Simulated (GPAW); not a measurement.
P2Ir (P2_1/c), treated twice.

```xyz
12
Lattice="5.7723 0.0000 0.0000 0.0000 5.8067 0.0000 -2.1285 0.0000 5.4731" Properties=species:S:1:pos:R:3 pbc="T T T"
P    -0.9403    5.1209    4.7632
P     3.5199    2.2175    3.4465
P     4.5842    0.6859    0.7099
P     0.1239    3.5892    2.0266
P     1.5285    2.1903    1.0319
P     3.1796    5.0937    1.7046
P     2.1153    3.6164    4.4412
P     0.4643    0.7130    3.7685
Ir   -0.1156    2.8966    4.3324
Ir    2.6952    5.7999    3.8773
Ir    3.7594    2.9102    1.1407
Ir    0.9487    0.0068    1.5959
```

The cell and positions are those that the Materials Project relaxed with its own functionals (PBE, PBE+U or r2SCAN), kept fixed. Spin-orbit coupling is left out unless a run names it.

The first (GPAW, G0W0 on LDA, PAW, 4×2×4 mesh, 286 bands, screening to 78 eV, Godby-Needs plasmon pole) moved the gap on the mesh from 0.61 eV to 1.29 eV.

Q: What gap does the second give (GPAW, one-shot HSE06 on LDA, PAW, 4×2×4 mesh, static)?

1.08 eV, that is −0.21 eV from the first. A hybrid holds a fixed share of exchange, and no screening is computed.

The 4×2×4 mesh is coarse for this cell, which bears on the long-range parts of exchange and screening.

Wall times in the study that this comes from, which may hold more runs than are used here (GPAW, P2Ir, 12 atoms, cutoff 450 eV):

| run | level | k-mesh | bands | screening cutoff | frequencies | hardware | wall time |
| --- | --- | --- | --- | --- | --- | --- | --- |
| SCF | LDA | 4×4×4 | – | – | – | 8 MPI ranks of Arm Neoverse V1, shared host | 76 s |
| states at fixed density | LDA | 4×2×4 | 627 | – | – | 8 MPI ranks of Arm Neoverse V1, shared host | 4.3 min |
| G0W0 | LDA | 4×2×4 | 286 | 78 eV | plasmon pole | 8 MPI ranks of Arm Neoverse V1, shared host | 8.6 min |
| hybrid levels | HSE06 on LDA | 4×2×4 | – | – | – | 8 MPI ranks of Arm Neoverse V1, overloaded host | 21 s |

Each time is that of one step. Some steps read the files of earlier runs, which need not all be listed here.

[Paths, hosts, dates, memory and timing lines, banners, echoed tables and standing remarks are left out of the program output.]

[Logs are printed without paths, hosts, clocks, repeated set-up lines and the standing remarks that a program may print on its own settings, such as how far it seeks lower states.]

[Runs of the session that timed out or met a known fault of the program may be left out.]

[Hosts, paths, dates, database ids (printed as entryN), source tags and the programs' standing remarks are cut or masked in the printed files.]
